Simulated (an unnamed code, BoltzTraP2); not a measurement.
# Band extrema and thermoelectric coefficients of PbS

Wanted: the gap, valleys, effective masses and constant-relaxation-time transport of PbS.

Method: DFT LDA, scalar-relativistic, plane waves, PAW, in the unnamed code.

**1. Set-up**

The structure is orthorhombic, space group Aem2 (No. 39). Conventional cell: a = 11.298 Å, b = 6.009 Å, c = 6.012 Å, α = 90.00°, β = 90.00°, γ = 90.00°. Nearest to Pb lie 5 S at 2.69 to 3.06 Å. Nearest to S lie 5 Pb at 2.69 to 3.06 Å. Farther neighbours and most contacts between anions are not listed.

**2. A first look on a coarse mesh**

A coarse mesh with broad smearing shows cheaply whether there is a gap and how far the cell is from rest. The later settings follow from it.

File input.yaml:

```yaml
crystal:
  lattice:
    - [11.298277, 0.0, 0.0]
    - [0.0, 3.004375, 3.006181]
    - [0.0, -3.004375, 3.006181]
  atoms:
    - { symbol: Pb, position: [0.624581, 0.256638, 0.756638] }
    - { symbol: Pb, position: [0.375419, 0.756638, 0.256638] }
    - { symbol: S, position: [0.613675, 0.764362, 0.264362] }
    - { symbol: S, position: [0.386325, 0.264362, 0.764362] }
kpoints:
  mp_grid: { grid: [2, 4, 4] }
hamiltonian:
  xc: lda
scf:
  occupations: { method: gaussian, width: 0.1 }
output:
  forces: true
  stress: true
  eigenvalues: true
```

On the command line:

```
dft run input.yaml --threads 2 --pin off --max-ram 5120MiB --backend cpu --events-out ev --progress --plain --runs-dir out
```

Numbers of over 12 decimals in the logs are rounded to 6 here.

Output:

```text
Engine: dft, x86_64-unknown-linux-gnu
Pseudopotentials: kind: paw
Pseudopotential: Pb, paw, valence charge 14, recommended cutoff 420 eV (normal), Pb.paw
Pseudopotential: S, paw, valence charge 6, recommended cutoff 420 eV (normal), S.paw
Functional definition: SPW92
  exchange = slater_x
  correlation = pw_c
Crystal: 4 atoms, lattice volume = 204.085 Å³
Basis set: ecut = 420 eV, 3973 PW (Γ)
Bands: 24, of which v1, the nominal top of the filled ones, is band 20 counted from 1 (19 counted from 0)
Symmetry: 4 space group operations
Space group: Aem2 (ITA 39), of the structure as read, at distance tolerance 5.9e-5 Å
k-points: 14 of 32 (time reversal used)
Non-local potential: Pb, projectors of the file, l = 0: 2, l = 1: 2, l = 2: 2, l = 3: 2
Non-local potential: S, projectors of the file, l = 0: 2, l = 1: 2, l = 2: 2
PAW form: soft (Blöchl's): semilocal exchange-correlation on the pseudo side does not see the compensation charge
PAW frozen core: Pb, regenerated for the run's functional, and the local potential with it (the file was generated under x = pbe(κ = 0.804, μ = 0.219515), c = pbe(β = 0.066725))
PAW frozen core: S, regenerated for the run's functional, and the local potential with it (the file was generated under x = pbe(κ = 0.804, μ = 0.219515), c = pbe(β = 0.066725))
PAW one-centre angular grid: Pb, 590 points (default); XC on 64 Gauss nodes
PAW one-centre angular grid: S, 110 points (default); XC on 64 Gauss nodes
Initial density: superposition of atomic densities (neutral atoms: chi_scale 0, normalization atom), corrected by the library's trained network
Initial wavefunctions: pseudopotential atomic-orbital guess
Functional: x = slater, c = lda
SCF iter   1: F=—  HF=-24945.291199 eV  |F-HF|=—  |Δ(HF+E_count)|=         —  Δρ=4.23e-3  dr2=6.06e-2  ethr=1.77e-3  ⟨swp⟩=6.5  Hψ=1653  notcnv=0
preconditioner: auto → Resta (q_TF=auto, 2.079 Å⁻¹)  ε∞=2.4  [insulator: Δε(μ)=1.917 eV  Ē_g=13.670 eV  σ=0.100 eV  W_gap=1.00  n_scr=26 (ndim 8)  ℏωp=16.4 eV  f_vac=0.429  D(μ)=0.00/eV (n_scr^D=0)  ε∞_Penn≈2.4  vacuum switching on, ρ_ref=1.4e-2 e/Å³]
SCF iter   2: F=—  HF=-24945.276923 eV  |F-HF|=—  |Δ(HF+E_count)|=   1.43e-2  Δρ=1.82e-3  dr2=6.79e-3  ethr=1.52e-4  ⟨swp⟩=2.1  Hψ=528  notcnv=0
SCF iter   3: F=—  HF=-24945.275521 eV  |F-HF|=—  |Δ(HF+E_count)|=   1.40e-3  Δρ=5.60e-4  dr2=1.07e-3  ethr=1.70e-5  ⟨swp⟩=3.0  Hψ=628  notcnv=0
SCF iter   4: F=—  HF=-24945.275354 eV  |F-HF|=—  |Δ(HF+E_count)|=   1.68e-4  Δρ=1.37e-4  dr2=7.52e-5  ethr=2.67e-6  ⟨swp⟩=2.0  Hψ=423  notcnv=0
SCF iter   5: F=—  HF=-24945.275283 eV  |F-HF|=—  |Δ(HF+E_count)|=   7.05e-5  Δρ=4.89e-5  dr2=7.81e-6  ethr=1.88e-7  ⟨swp⟩=2.1  Hψ=456  notcnv=0
SCF iter   6: F=—  HF=-24945.275284 eV  |F-HF|=—  |Δ(HF+E_count)|=   9.79e-7  Δρ=1.55e-5  dr2=6.72e-7  ethr=1.95e-8  ⟨swp⟩=2.8  Hψ=614  notcnv=0
SCF iter   7: F=-24945.275284 eV  HF=-24945.275284 eV  |F-HF|=4.49e-9  |Δ(HF+E_count)|=   2.87e-7  Δρ=1.81e-6  dr2=6.81e-9  ethr=2.50e-10  ⟨swp⟩=6.8  Hψ=1625  notcnv=0
SCF 1 converged in 7 iterations: F = -24945.275284 eV  dr2 = 6.81e-9
  greatest PAW one-centre occupation: 0.982 electrons in one spin orbital (limit 2), on the Pb atom at site 1 (counted from 0), in its partial waves of l = 2
SCF converged after 7 iterations
Free energy (F): -24945.275284 eV
Harris-Foulkes:  -24945.275284 eV  (|F-HF|=4.49e-9)
Internal energy: -24945.275284 eV  (E = F + TS)
E sigma→0 (E₀):  -24945.275284 eV
Fermi energy:    2.194132 eV
--- Per-component energies (eV) ---
  E_band       = -360.964325
  E_kinetic    = 786.676473
  E_local      = -7070.891075  (includes V_loc(G=0)·N_el)
  E_nonlocal   = 767.258668
  E_hartree    = 3137.496124
  E_xc         = -629.318366
  E_vxc        = -440.393003  (∫ρ·V_xc dr)
  E_paw        = -21339.472106  (= ΣΔE_a)
  E_vpaw       = -678.606597  (= ΣTr[D̂ρ^β])
  E_aug_tail   = 0.000094  (compensation charges beyond the density's cutoff)
  E_ewald      = -597.176064
  E_core_change = 0.150968  (= ΣΔE_core)
  E_smearing   = -0.000000  (= −TS)
  E_closure    = -0.000000  (closes the sum)
  Σ components = -24945.275284   (vs F -24945.275284, Δ=0.00e0)
--- Forces (eV/Å), atoms counted from 1 ---
  atom   1  Pb    -0.41708008     0.00000000    -0.01569876
  atom   2  Pb     0.41708008     0.00000000    -0.01569876
  atom   3  S     -0.34095183     0.00000000     0.01569382
  atom   4  S      0.34095183     0.00000000     0.01569382
  max |Σ_I F_I| component: 9.88e-6 eV/Å
--- Stress (GPa, compression-positive) ---
       -1.610898       0.000000       0.000000
        0.000000      -2.406696       0.000000
        0.000000       0.000000      -2.403144
  P = ⅓ Tr σ = -2.1402 GPa (-21.402 kbar)
--- Band table (eV; the first three rows and the last of 14) ---
  k-point 0: bands = [... 16 lower, -1.0680, 0.0094, 0.0106, 1.1051, 3.4641, 5.2787, 6.1789, 6.5185]
  k-point 1: bands = [... 16 lower, -0.4711, 0.3325, 0.8218, 0.8740, 3.7127, 4.1402, 5.0294, 5.2463]
  k-point 2: bands = [... 16 lower, 0.3682, 0.3682, 1.2087, 1.2087, 3.1795, 3.1795, 4.2442, 4.2442]
  k-point 13: bands = [... 16 lower, -1.3437, -1.3422, -0.0166, -0.0117, 5.3857, 5.3939, 6.4136, 6.4164]
```

Elapsed: 2.2 s, on 2 threads of Intel Xeon Platinum 8488C (Sapphire Rapids), shared host; peak memory 0.42 GiB.

A gap read on the k-mesh alone can miss the band edges.

Numbers from this step:

* free energy: -24945.2753 eV
* pressure: -2.140 GPa
* energy per atom: -6236.3188 eV
* volume per atom: 51.02 Å³
* VBM k: 0, 0, -0.5
* CBM k: -0.5, 0, -0.5
* gap on the ground-state mesh: 1.968 eV
* direct gap on the ground-state mesh: 1.969 eV

Force by atom:

| atom | x (eV/Å) | y (eV/Å) | z (eV/Å) | size |
| --- | --- | --- | --- | --- |
| Pb1 | -0.417 | 0.000 | -0.016 | 0.417 |
| Pb2 | 0.417 | 0.000 | -0.016 | 0.417 |
| S3 | -0.341 | 0.000 | 0.016 | 0.341 |
| S4 | 0.341 | 0.000 | 0.016 | 0.341 |

The cell starts stretched (-2.1 GPa), and the mesh shows a gap of 1.97 eV.

**3. Relaxation**

Gaps and masses hang on the geometry, which is therefore relaxed at this level first.

input.yaml, the sections that differ from step 2:

```yaml
kpoints:
  mp_grid: { grid: [4, 6, 6] }
scf:
  occupations: { method: gaussian, width: 0.02 }
output:
  forces: true
  stress: true
  eigenvalues: true
  write_density: true
  write_potential: true
  elf: true
  volumetric_format: npy
relax:
  adjacent_minimum: "off"
  f_tol: 0.005
  max_steps: 80
  cell: { stress_tol: 0.05 }
# crystal, hamiltonian: as in step 2
```

Output:

```text
[...]
Crystal: 4 atoms, lattice volume = 204.085 Å³
Basis set: ecut = 420 eV, 3973 PW (Γ)
Bands: 24, of which v1, the nominal top of the filled ones, is band 20 counted from 1 (19 counted from 0)
Symmetry: 4 space group operations
[...]
k-points: 39 of 144 (time reversal used)
[...]
SCF iter   1: F=—  HF=-24945.282022 eV  |F-HF|=—  |Δ(HF+E_count)|=         —  Δρ=4.11e-3  dr2=5.40e-2  ethr=1.77e-3  ⟨swp⟩=7.3  Hψ=4781  notcnv=0
[...]
SCF iter   7: F=-24945.267439 eV  HF=-24945.267439 eV  |F-HF|=5.01e-9  |Δ(HF+E_count)|=   2.85e-7  Δρ=1.77e-6  dr2=7.16e-9  ethr=2.50e-10  ⟨swp⟩=11.2  Hψ=7730  notcnv=0
SCF 1 converged in 7 iterations: F = -24945.267439 eV  dr2 = 7.16e-9
[...]
relax step   1: F+E_penalty+E_count = -24945.26743869 eV  Δ(F+E_penalty+E_count) = +0.000e0 eV  max|allowed force component| = 4.005e-1 eV/Å  Δτ_max = 0.0000 Å  P = -2.087 GPa  Ω = 204.085 Å³  (7 SCF iters, dr2 threshold 1.00e-7 eV, accepted)
Crystal: 4 atoms, lattice volume = 186.854 Å³
Basis set: ecut = 420 eV, 3637 PW (Γ)
[...]
iter 1 solved again at ethr=6.30e-5 eV; its pass at ethr=3.10e-3 eV (dr2=2.52e-2 eV) is discarded
[...]
SCF iter   8: F=-24945.303525 eV  HF=-24945.303525 eV  |F-HF|=1.46e-11  |Δ(HF+E_count)|=  2.84e-10  Δρ=2.02e-7  dr2=7.03e-11  ethr=5.18e-12  ⟨swp⟩=6.0  Hψ=6131  notcnv=0
SCF 2 converged in 8 iterations: F = -24945.303525 eV  dr2 = 7.03e-11
relax step   2: F+E_penalty+E_count = -24945.30352504 eV  Δ(F+E_penalty+E_count) = -3.609e-2 eV  max|allowed force component| = 6.151e-1 eV/Å  Δτ_max = 0.0967 Å  P = +1.907 GPa  Ω = 186.854 Å³  energy of the carried Pulay correction = +9.167e-4 eV  (8 SCF iters, dr2 threshold 4.00e-7 eV, accepted)
Crystal: 4 atoms, lattice volume = 193.620 Å³
Basis set: ecut = 420 eV, 3773 PW (Γ)
[...]
SCF iter   6: F=-24945.376142 eV  HF=-24945.376142 eV  |F-HF|=1.95e-8  |Δ(HF+E_count)|=   9.51e-8  Δρ=4.95e-6  dr2=7.70e-8  ethr=1.00e-9  ⟨swp⟩=12.2  Hψ=8056  notcnv=0
SCF 3 converged in 6 iterations: F = -24945.376142 eV  dr2 = 7.70e-8
relax step   3: F+E_penalty+E_count = -24945.37614156 eV  Δ(F+E_penalty+E_count) = -7.262e-2 eV  max|allowed force component| = 1.812e-2 eV/Å  Δτ_max = 0.0775 Å  P = -0.228 GPa  Ω = 193.620 Å³  energy of the carried Pulay correction = +5.472e-4 eV  (6 SCF iters, dr2 threshold 4.00e-7 eV, accepted)
[...]
relax step   4: F+E_penalty+E_count = -24945.37877357 eV  Δ(F+E_penalty+E_count) = -2.632e-3 eV  max|allowed force component| = 3.906e-2 eV/Å  Δτ_max = 0.0120 Å  P = -0.010 GPa  Ω = 191.827 Å³  energy of the carried Pulay correction = +6.439e-4 eV  (5 SCF iters, dr2 threshold 2.95e-7 eV, accepted)
[...]
relax step   5: F+E_penalty+E_count = -24945.37944967 eV  Δ(F+E_penalty+E_count) = -6.761e-4 eV  max|allowed force component| = 2.074e-2 eV/Å  Δτ_max = 0.0125 Å  P = -0.018 GPa  Ω = 191.828 Å³  energy of the carried Pulay correction = +6.439e-4 eV  (5 SCF iters, dr2 threshold 9.54e-8 eV, accepted)
[...]
relax step   6: F+E_penalty+E_count = -24945.37961297 eV  Δ(F+E_penalty+E_count) = -1.633e-4 eV  max|allowed force component| = 3.678e-3 eV/Å  Δτ_max = 0.0064 Å  P = +0.005 GPa  Ω = 191.716 Å³  energy of the carried Pulay correction = +6.499e-4 eV  (5 SCF iters, dr2 threshold 2.69e-8 eV, accepted)
[...]
SCF iter   5: F=-24945.379031 eV  HF=-24945.379031 eV  |F-HF|=1.09e-11  |Δ(HF+E_count)|=  4.73e-11  Δρ=7.51e-8  dr2=1.56e-11  ethr=1.00e-12  ⟨swp⟩=8.1  Hψ=5602  notcnv=0
SCF 7 converged in 5 iterations: F = -24945.379031 eV  dr2 = 1.56e-11
relax step   7: F+E_penalty+E_count = -24945.37903061 eV  Δ(F+E_penalty+E_count) = +5.824e-4 eV  max|allowed force component| = 3.719e-3 eV/Å  Δτ_max = 0.0000 Å  P = +0.003 GPa  Ω = 191.716 Å³  stress off target by 3.69e-3 GPa  SCF on the basis re-selected at this cell (its energy is not comparable with the rows above)  (5 SCF iters)
basis re-selected at this cell: Δ(F+E_penalty+E_count) = +5.824e-4 eV, ΔP = -0.002 GPa vs the last step (what re-selecting the basis moved, of the pressure what is left beyond the Pulay correction that the steps carried, after the strain that the cell walked since its last selection, with what the two solves' SCF thresholds leave and, on support functions, any second-order correction that the steps lacked; it is no m [...]
WARN: The output density's exchange-correlation potential varies sharply where the density is thin. Do not read a vacuum level from v_tot or v_xc, or from such a field of the output density. On a cell that repeats whose density bears no net charge and no dipole along the vacuum's axis use v_es (v_loc + v_h of the components); under efield.dipole_correction with no amplitude use v_es + v_field, which holds any externa [...]
SCF converged after 5 iterations
Free energy (F): -24945.379031 eV
[...]
Internal energy: -24945.379031 eV  (E = F + TS)
E sigma→0 (E₀):  -24945.379031 eV
Fermi energy:    2.752121 eV
[...]
--- Forces (eV/Å), atoms counted from 1 ---
  atom   1  Pb     0.00371932     0.00000000     0.00024770
  atom   2  Pb    -0.00371932     0.00000000     0.00024770
  atom   3  S     -0.00287190    -0.00000000    -0.00025673
  atom   4  S      0.00287190    -0.00000000    -0.00025673
  max |Σ_I F_I| component: 1.80e-5 eV/Å
--- Stress (GPa, compression-positive) ---
        0.001571      -0.000000      -0.000000
       -0.000000       0.003690      -0.000000
       -0.000000      -0.000000       0.003512
  P = ⅓ Tr σ = 0.0029 GPa (0.029 kbar)
--- Band table (eV; the first three rows and the last of 39) ---
  k-point 0: bands = [... 16 lower, -0.8538, 0.3087, 0.3088, 1.6611, 3.7989, 5.6710, 6.5874, 7.4222]
  k-point 1: bands = [... 16 lower, -0.4892, 0.4960, 0.8575, 1.5634, 3.9127, 5.6532, 5.9854, 6.4587]
  k-point 2: bands = [... 16 lower, 0.1719, 0.8691, 1.2696, 1.8439, 3.9698, 4.3980, 5.0994, 5.2462]
  k-point 38: bands = [... 16 lower, -1.2203, -1.2203, 0.3599, 0.3599, 6.0316, 6.0316, 7.1558, 7.1558]
--- Relaxed structure (6 steps of the walk, 6 accepted, 1 SCFs on fresh bases) ---
  F+E_penalty+E_count = -24945.37903061 eV   max|allowed force component| = 3.719e-3 eV/Å   (the final SCF, on the basis selected at the relaxed cell)
  cell:  # Å, volume = 191.7156 Å³
    - [11.286333, 0.0, 0.0]
    - [0.0, 2.914317, 2.914324]
    - [0.0, -2.914317, 2.914324]
  atoms:
    - { symbol: Pb, position: [0.624372, 0.260459, 0.760459] }
    - { symbol: Pb, position: [0.375628, 0.760459, 0.260459] }
    - { symbol: S, position: [0.609962, 0.760541, 0.260541] }
    - { symbol: S, position: [0.390038, 0.260541, 0.760541] }
```

Wall time 50 s (2 threads); peak memory 0.55 GiB.

Step by step:

| step | energy less that of the first step (eV) | largest force component (eV/Å) | pressure (GPa) | volume (Å³) |
| --- | --- | --- | --- | --- |
| 1 | 0.0000 | 0.4005 | -2.09 | 204.09 |
| 2 | -0.0361 | 0.6151 | 1.91 | 186.85 |
| 3 | -0.1087 | 0.0181 | -0.23 | 193.62 |
| 4 | -0.1113 | 0.0391 | -0.01 | 191.83 |
| 5 | -0.1120 | 0.0207 | -0.02 | 191.83 |
| 6 | -0.1122 | 0.0037 | 0.00 | 191.72 |
| 7* | -0.1116 | 0.0037 | 0.00 | 191.72 |

Relaxation steps marked * repeat the geometry before them on a plane-wave basis chosen anew for their cell, so energy and pressure can jump there.

The run keeps the 4 symmetry operations that it works with, so distortions that break them were not tested.

| cell as run | before | after | change |
| --- | --- | --- | --- |
| b (Å) | 4.250 | 4.121 | -3.0 % |
| c (Å) | 4.250 | 4.121 | -3.0 % |
| α (°) | 89.97 | 90.00 | +0.0 % |

The atoms that moved most (Å, along periodic axes as changes of fractional coordinates times the final cell, across vacuum about the mean position):

| atom | dx | dy | dz | length |
| --- | --- | --- | --- | --- |
| S3 | -0.043 | 0.000 | -0.022 | 0.049 |
| S4 | 0.043 | 0.000 | -0.022 | 0.049 |
| Pb2 | 0.004 | 0.000 | 0.022 | 0.023 |
| Pb1 | -0.004 | 0.000 | 0.022 | 0.023 |

Final coordinates:

```xyz
4
Lattice="11.2863 0.0000 0.0000 0.0000 2.9143 2.9143 0.0000 -2.9143 2.9143" Properties=species:S:1:pos:R:3
Pb    7.0469   -1.4572    2.9753
Pb    4.2395    1.4572    2.9753
S     6.8842    1.4572    2.9758
S     4.4021   -1.4572    2.9758
```

Numbers from this step:

```
free energy                         : -24945.3790 eV
pressure                            : 0.002924 GPa
energy per atom                     : -6236.3448 eV
volume per atom                     : 47.93 Å³
VBM k                               : -0.5, 0, 0.3333
CBM k                               : -0.5, 0, 0
gap on the ground-state mesh        : 1.814 eV
direct gap on the ground-state mesh : 1.999 eV
```

Valence density in the ac plane at fractional y = 0.260, with atoms of Pb and S within 0.2 Å of it. It is the smooth field of the valence electrons, not physical close to the nuclei.

Values in e/Å³, 6 rows by 16 columns, each cell a mean:
```
0.0 0.0 0.0 0.0 0.1 0.7 0.9 0.6 0.4 2.4 3.2 0.6 0.1 0.0 0.0 0.0
0.0 0.0 0.0 0.0 0.2 0.9 0.7 0.8 0.6 4.5 6.1 1.0 0.1 0.0 0.0 0.0
0.0 0.0 0.0 0.0 0.1 0.5 0.7 0.4 0.2 1.0 1.3 0.3 0.0 0.0 0.0 0.0
0.0 0.0 0.0 0.0 0.0 0.1 0.1 0.1 0.1 0.1 0.1 0.1 0.0 0.0 0.0 0.0
0.0 0.0 0.0 0.0 0.0 0.1 0.1 0.0 0.0 0.1 0.1 0.0 0.0 0.0 0.0 0.0
0.0 0.0 0.0 0.0 0.0 0.2 0.3 0.1 0.1 0.2 0.3 0.1 0.0 0.0 0.0 0.0
```
Columns run along a (11.3 Å), rows up along c (4.1 Å). Atoms in or near the plane, at fractional coordinates: Pb at (0.62, 0.76), S at (0.39, 0.76).

ELF in the ac plane at fractional y = 0.260, with atoms of Pb and S within 0.2 Å of it. It is the smooth field of the valence electrons, not physical close to the nuclei.

Ten even steps from '0' (0.00) to '9' (0.87), each cell a mean:
```
00000002589999973244345564200000
00000013699845984331025676420000
00000014799602894320014677520000
00000013699966984331125666410000
00000001479999863244445553200000
00000000135787631123333321000000
00000000011233210011111000000000
00000000000000000000000000000000
00000000000011000000000000000000
00000000012344310011221100000000
00000000247888742123444431000000
```
Columns run along a (11.3 Å), rows up along c (4.1 Å). Atoms in or near the plane, at fractional coordinates: Pb at (0.62, 0.76), S at (0.39, 0.76).

Electrostatic potential energy in the ac plane at fractional y = 0.260, with atoms of Pb and S within 0.2 Å of it. With pseudopotentials it is smooth inside the atoms' cores, unlike the true potential.

Ten even steps from '_' (-37 eV) to '@' (7 eV), each cell a mean:
```
@@@@@@@@@@@@@@@@@@@@%%++----##%%%%##--____..++%%@@@@@@@@@@@@@@@@
@@@@@@@@@@@@@@@@@@@@**..____--##%%++____..__..##@@@@@@@@@@@@@@@@
@@@@@@@@@@@@@@@@@@@@==__::....##%%==__::--__..##@@@@@@@@@@@@@@@@
@@@@@@@@@@@@@@@@@@@@**::____==%%%%++________::##@@@@@@@@@@@@@@@@
@@@@@@@@@@@@@@@@@@@@%%**++++##@@@@%%==....--**%%@@@@@@@@@@@@@@@@
@@@@@@@@@@@@@@@@@@@@@@@@%%@@@@@@@@@@%%######%%@@@@@@@@@@@@@@@@@@
@@@@@@@@@@@@@@@@@@@@@@@@@@@@@@@@@@@@@@@@@@@@@@@@@@@@@@@@@@@@@@@@
@@@@@@@@@@@@@@@@@@@@@@@@@@@@@@@@@@@@@@@@@@@@@@@@@@@@@@@@@@@@@@@@
@@@@@@@@@@@@@@@@@@@@@@@@@@@@@@@@@@@@@@@@@@@@@@@@@@@@@@@@@@@@@@@@
@@@@@@@@@@@@@@@@@@@@@@@@@@@@@@@@@@@@@@@@%%@@@@@@@@@@@@@@@@@@@@@@
@@@@@@@@@@@@@@@@@@@@@@@@%%%%@@@@@@%%%%****##%%@@@@@@@@@@@@@@@@@@
```
Columns run along a (11.3 Å; values clipped at the 3rd and 97th percentile), rows up along c (4.1 Å). Atoms in or near the plane, at fractional coordinates: Pb at (0.62, 0.76), S at (0.39, 0.76).

**4. Tight relaxation**

The runs that follow take small differences, which need a base closer to rest than an ordinary relaxation gives.

File input.yaml:

```yaml
crystal:
  lattice:
    - [11.2863325245, 0.0, 0.0]
    - [0.0, 2.9143167247, 2.9143238819]
    - [0.0, -2.9143167247, 2.9143238819]
  atoms:
    - { symbol: Pb, position: [0.6243724838, 0.2604593855, 0.7604593855] }
    - { symbol: Pb, position: [0.3756275162, 0.7604593855, 0.2604593855] }
    - { symbol: S, position: [0.609962427, 0.7605406145, 0.2605406145] }
    - { symbol: S, position: [0.390037573, 0.2605406145, 0.7605406145] }
kpoints:
  mp_grid: { grid: [4, 6, 6] }
hamiltonian:
  xc: lda
scf:
  occupations: { method: fixed }
output:
  forces: true
  stress: true
  eigenvalues: true
relax:
  adjacent_minimum: "off"
  f_tol: 0.001
  max_steps: 60
  cell: { stress_tol: 0.01 }
```

Output:

```text
[...]
Crystal: 4 atoms, lattice volume = 191.716 Å³
Basis set: ecut = 420 eV, 3725 PW (Γ)
Bands: 24, of which v1, the nominal top of the filled ones, is band 20 counted from 1 (19 counted from 0)
Symmetry: 4 space group operations
[...]
k-points: 39 of 144 (time reversal used)
[...]
--- Relaxed structure (3 steps of the walk, 3 accepted, 1 SCFs on fresh bases) ---
[...]
cell:  # Å, volume = 191.6727 Å³
    - [11.285560, 0.0, 0.0]
    - [0.0, 2.914094, 2.914094]
    - [0.0, -2.914094, 2.914094]
  atoms:
    - { symbol: Pb, position: [0.624575, 0.260468, 0.760468] }
    - { symbol: Pb, position: [0.375425, 0.760468, 0.260468] }
    - { symbol: S, position: [0.609763, 0.760532, 0.260532] }
    - { symbol: S, position: [0.390237, 0.260532, 0.760532] }
[key lines of the parts left out:]
SCF converged after 6 iterations
Free energy (F): -24945.379045 eV
Fermi energy:    1.847923 eV
P = ⅓ Tr σ = -0.0020 GPa (-0.020 kbar)
```

Elapsed: 29 s, on 2 threads; peak memory 0.52 GiB; 57 s of CPU time.

Little changed from the start: no atom moved by 0.005 Å and no cell edge by 0.1 %.

Numbers from this step:

| Item | Value |
| --- | --- |
| pressure | -0.001955 GPa |
| volume per atom | 47.92 Å³ |
| gap on the ground-state mesh | 1.806 eV |
| direct gap on the ground-state mesh | 1.983 eV |

(Part 1 of 4 ends here.)

[Launcher and loader lines and one remark on files are left out of these logs.]

[Logs are printed without paths, hosts, clocks, repeated set-up lines and the standing remarks that a program may print on its own settings, such as how far it seeks lower states.]

[Hosts, paths, dates, database ids (printed as entryN), source tags and the programs' standing remarks are cut or masked in the printed files.]
